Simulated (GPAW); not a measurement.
## Energy-loss spectra of K2S at finite momentum

What would EELS show for K2S at finite q?

Calculated with GPAW 26.7.0; DFT, PBE, plane-wave PAW (GPAW data sets), scalar-relativistic, RPA, finite momentum transfer.

### Step 1. The starting structure

Symmetry: Fm-3m, No. 225, cubic system. The conventional cell has a = 7.391 Å, b = 7.391 Å, c = 7.391 Å, α = 90.00°, β = 90.00°, γ = 90.00°. K has 4 S at 3.20 Å nearest. S has 8 K at 3.20 Å nearest. Farther neighbours and most contacts between anions are not listed.

Structure file:

```cif
data_structure
_symmetry_space_group_name_H-M 'P 1'
_symmetry_Int_Tables_number 1
_cell_length_a 5.2262
_cell_length_b 5.2262
_cell_length_c 5.2262
_cell_angle_alpha 60.000
_cell_angle_beta 60.000
_cell_angle_gamma 60.000
_cell_volume 100.94
loop_
_atom_site_label
_atom_site_type_symbol
_atom_site_fract_x
_atom_site_fract_y
_atom_site_fract_z
_atom_site_occupancy
K1 K 0.75000 0.75000 0.75000 1
K2 K 0.25000 0.25000 0.25000 1
S3 S 0.00000 0.00000 0.00000 1
```

### Step 2. Ground state

The self-consistent density comes first; it also tells whether there is a gap, which decides the occupations and the need for a Drude term.

This step: DFT, PBE, plane-wave PAW (GPAW data sets), scalar-relativistic, ground state (GPAW 26.7.0).

File gs.py:

```python
from ase import Atoms
from ase.dft.bandgap import bandgap
from gpaw import GPAW, PW, FermiDirac

atoms = Atoms(['K', 'K', 'S'],
              cell=[[0.000000000000, 3.695500000000, 3.695500000000],
                    [3.695500000000, 0.000000000000, 3.695500000000],
                    [3.695500000000, 3.695500000000, 0.000000000000]],
              scaled_positions=[[0.750000000000, 0.750000000000, 0.750000000000],
                                [0.250000000000, 0.250000000000, 0.250000000000],
                                [0.000000000000, 0.000000000000, 0.000000000000]],
              pbc=[True, True, True])
atoms.calc = GPAW(mode=PW(500), xc='PBE', kpts={'size': (5, 5, 5), 'gamma': True},
                  occupations=FermiDirac(0.05), maxiter=150, txt='gs.txt')
print('energy (eV)', atoms.get_potential_energy())
print('Fermi level (eV)', atoms.calc.get_fermi_level())
print('valence electrons', atoms.calc.get_number_of_electrons())
print('gap (eV)', bandgap(atoms.calc, output=None)[0])
print('direct gap (eV)', bandgap(atoms.calc, direct=True, output=None)[0])
atoms.calc.write('gs.gpw')
```

Run with:

```bash
> OMP_NUM_THREADS=1 python gs.py
```

Numbers of over 12 decimals in the logs are rounded to 6 here.

The log of the run:

```text
__  _  _
 | _ |_)|_||  |
 |__||  | ||/\| - 26.7.0

Versions:
  Python: 3.12.14
  ASE:    3.29.0
  Numpy:  2.5.5
  Scipy:  1.18.1
  Libxc:  7.0.0

Input parameters:
  mode=PW(ecut=500.0),
  kpts=MonkhorstPack(size=(5, 5, 5), gamma=True),
  maxiter=150,
  occupations=Occupations(name='fermi-dirac', width=0.05, fixmagmom=False),
  xc=XC(name='PBE')

Diagonalizing LCAO Hamiltonian
Converting LCAO to pw mode

[...]
|         12 |         3.819 |     0.000 |
|         13 |         8.889 |     0.000 |

Gap: 2.407 eV
Transition (v -> c):
  (s=0, k=6, n=11, [0.40, 0.40, -0.20]) -> (s=0, k=0, n=12, [0.00, 0.00, 0.00])
Direct/indirect transitions are different
Direct gap: 2.595 eV
Transition at: (s=0, k=0, n=11, [0.00, 0.00, 0.00])

--- standard output ---
energy (eV) -9.755826
Fermi level (eV) 2.718549
valence electrons 24.0
gap (eV) 2.407495
direct gap (eV) 2.595035
[key lines of the parts left out:]
Converged in 9 steps
Free energy:      -9.755826
dipole moment: (-23.677156, -23.677156, -23.677156)  # |e|*Ang
```

The job ended after 8.6 s (1 thread of Arm Neoverse V1, shared host; peak memory 0.15 GiB).

Read-outs, printed or worked out from the files:

* energy: -9.756 eV
* Fermi energy: 2.719 eV
* gap on the k-mesh: 2.407 eV
* direct gap on the mesh: 2.595 eV
* electrons: 24

There is a gap, 2.41 eV on this mesh (points off the mesh can give less).

### Step 3. Bands for the response

At the fixed density, many empty bands are solved on the mesh of the response, since the spectrum sums over them.

This step: DFT, PBE, plane-wave PAW (GPAW data sets), scalar-relativistic, bands at fixed density (GPAW 26.7.0).

File nscf.py:

```python
from ase.dft.bandgap import bandgap
from gpaw import GPAW, FermiDirac

calc = GPAW('gs.gpw').fixed_density(kpts={'size': (7, 7, 7), 'gamma': True}, nbands=90, convergence={'bands': 84},
                                    occupations=FermiDirac(0.001), txt='nscf.txt')
print('gap (eV)', bandgap(calc, output=None)[0])
print('direct gap (eV)', bandgap(calc, direct=True, output=None)[0])
print('top band over the Fermi level (eV)', min(calc.get_eigenvalues(kpt=k)[83] for k in range(len(calc.get_ibz_k_points()))) - calc.get_fermi_level())
calc.write('full.gpw', mode='all')
```

Run with:

```bash
> OMP_NUM_THREADS=1 python nscf.py
```

The log of the run:

```text
Diagonalizing LCAO Hamiltonian
Converting LCAO to pw mode
convergence criteria:
- Maximum integral of absolute [eigenst]ate change: 4e-08 eV^2 / valence electron
maximum number of iterations: 150

SCF iterations
|iter     |      energy | eigst |  dens |
|iter:   1||             | +4.02 |       |
|iter:   2||             | +2.81 |       |
|iter:   3||             | +1.80 |       |
[...]
|iter:  17||             | -7.11 |       |
|iter:  18||             | -7.31 |       |
|iter:  19||             | -7.53c|       |
SCF steps: 19
  __  _  _
 | _ |_)|_||  |
 |__||  | ||/\| - 26.7.0

Versions:
  Python: 3.12.14
  ASE:    3.29.0
  Numpy:  2.5.5
  Scipy:  1.18.1
  Libxc:  7.0.0

Input parameters:
  mode=PW(ecut=500.0),
  convergence={'bands': 84},
  gpts=array([27, 27, 27]),
  kpts=MonkhorstPack(size=(7, 7, 7), gamma=True),
  maxiter=150,
  nbands=90,
  occupations=Occupations(name='fermi-dirac', width=0.001, fixmagmom=False),
  parallel={},
  xc=XC(name='PBE')

--- standard output ---
gap (eV) 2.402769
direct gap (eV) 2.595035
top band over the Fermi level (eV) 39.276263
```

Run time: 2.7 min. Hardware: 1 thread; peak memory 0.24 GiB.

This step gave:

```
gap on the k-mesh : 2.403 eV
```

### Step 4. Loss at finite momentum

The inverse dielectric function at finite momentum is what electrons and inelastic X-rays measure.

This step: DFT, PBE, plane-wave PAW (GPAW data sets), scalar-relativistic, RPA, finite momentum transfer (GPAW 26.7.0).

File eels.py:

```python
import numpy as np
from gpaw.response.df import DielectricFunction

df = DielectricFunction('full.gpw', frequencies={'type': 'nonlinear', 'domega0': 0.03, 'omega2': 8},
                        ecut=50,
                        eta=0.15,
                        nbands=84,
                        txt='df.txt')
for i, q_c in enumerate([[0.1428571429, 0.0000000000, 0.0000000000], [0.2857142857, 0.0000000000, 0.0000000000], [0.4285714286, 0.0000000000, 0.0000000000]]):
    df.get_eels_spectrum(xc='RPA', q_c=np.array(q_c), filename=f'eels_{i}.csv')
```

Run with:

```bash
> OMP_NUM_THREADS=1 python eels.py
```

The log of the run:

```text
Using integrator: PointIntegrator
NonLinearFrequencyDescriptor(from 0.000 to 71.584 eV, 508 points)
Nonperiodic BCs:  [False False False]
Using integrator: PointIntegrator
NonLinearFrequencyDescriptor(from 0.000 to 71.584 eV, 508 points)
Nonperiodic BCs:  [False False False]

Calculating chi0 body with:
    Ground state adapter containing:
    Number of spins: 1
    Number of kpoints: 343
    Number of irreducible kpoints: 20
    Number of completely occupied states: 12
    Number of partially occupied states: 12

    Linear response parametrization:
    q_c: [0.1428571429, 0.0, 0.0]
    Number of frequency points: 508
    Planewave cutoff: 50.0
    Number of bands: 84
    Number of planewaves: 71
    Broadening (eta): 0.15

Integrating chi0 body.

Symmetries of q_c:
    Direct symmetries (Uq -> q): 6
    Indirect symmetries (TUq -> q): 0
In total 6 allowed symmetries.

84 groups of equivalent kpoints. 75.510204% reduction.

Integral kind: spectral function
```

It took 92 s on 1 thread; peak memory 0.37 GiB.

Read-outs, printed or worked out from the files:

* centre of weight of the strongest loss peak in the window: 10.09 eV

The loss function −Im 1/ε(q,E) has structure finer than the step of the table below, so its rows give means over 1 eV, whole bins alone (the curve runs from 0 to 36 eV). Peaks (eV: height): q = 0.21 Å⁻¹ 10.3: 1.23, 15.9: 0.594, 21.3: 0.651, 23.4: 0.804, 28.2: 0.869, 29.7: 0.800, 35.3: 0.633; q = 0.42 Å⁻¹ 10.0: 0.945, 15.8: 0.584, 21.3: 0.604, 23.4: 0.844, 28.2: 0.886, 29.7: 0.798, 35.3: 0.614; q = 0.63 Å⁻¹ 10.0: 0.659, 15.7: 0.566, 23.4: 0.809, 26.4: 0.584, 28.2: 0.910, 29.7: 0.799, 35.3: 0.595.

The momentum lies along (-0.58, 0.58, 0.58). Table of loss function −Im 1/ε(q,E) by energy loss; means over each step:

```
energy loss (eV)  q = 0.21 Å⁻¹  q = 0.42 Å⁻¹  q = 0.63 Å⁻¹
               1       0.00236       0.00208       0.00172
               2       0.00714       0.00574       0.00448
               3        0.0478        0.0339        0.0211
               4         0.141         0.130         0.102
               5         0.149         0.151         0.151
               6         0.244         0.233         0.204
               7         0.370         0.332         0.277
               8         0.297         0.293         0.283
               9         0.435         0.452         0.412
              10          1.07         0.859         0.620
              11         0.430         0.369         0.305
              12         0.446         0.420         0.361
              13         0.415         0.392         0.363
              14         0.379         0.361         0.325
              15         0.443         0.436         0.436
              16         0.538         0.514         0.481
              17         0.365         0.350         0.323
              18         0.313         0.318         0.317
              19         0.484         0.466         0.443
              20         0.416         0.392         0.383
              21         0.536         0.499         0.465
              22         0.498         0.486         0.462
              23         0.485         0.499         0.481
              24         0.457         0.458         0.467
              25         0.360         0.378         0.391
              26         0.446         0.467         0.472
              27         0.479         0.497         0.497
              28         0.663         0.691         0.718
              29         0.665         0.679         0.692
              30         0.687         0.687         0.689
              31         0.607         0.595         0.586
              32         0.542         0.533         0.522
              33         0.514         0.502         0.485
              34         0.483         0.458         0.425
              35         0.580         0.558         0.530
```

### Step 5. Outcome

* centre of weight of the strongest loss peak in the window (loss at finite momentum, q = 0.21 per Å): 10.1 eV

What this shows: At q = 0.21 Å⁻¹ the loss function has distinct maxima near 10.3 eV, 21.4 eV, 23.5 eV and 28.2 eV. Heights and fine structure depend on the k-mesh and the broadening typed. The window ends at 36 eV, and stronger loss can lie above it. Excitons are missing, and the PBE gap sets the onset of loss too low as a rule.

[Machine, clock and banner lines and Python warnings are left out of the logs.]

[Logs are printed without paths, hosts, clocks, repeated set-up lines and the standing remarks that a program may print on its own settings, such as how far it seeks lower states.]

[Hosts, paths, dates, database ids (printed as entryN), source tags and the programs' standing remarks are cut or masked in the printed files.]
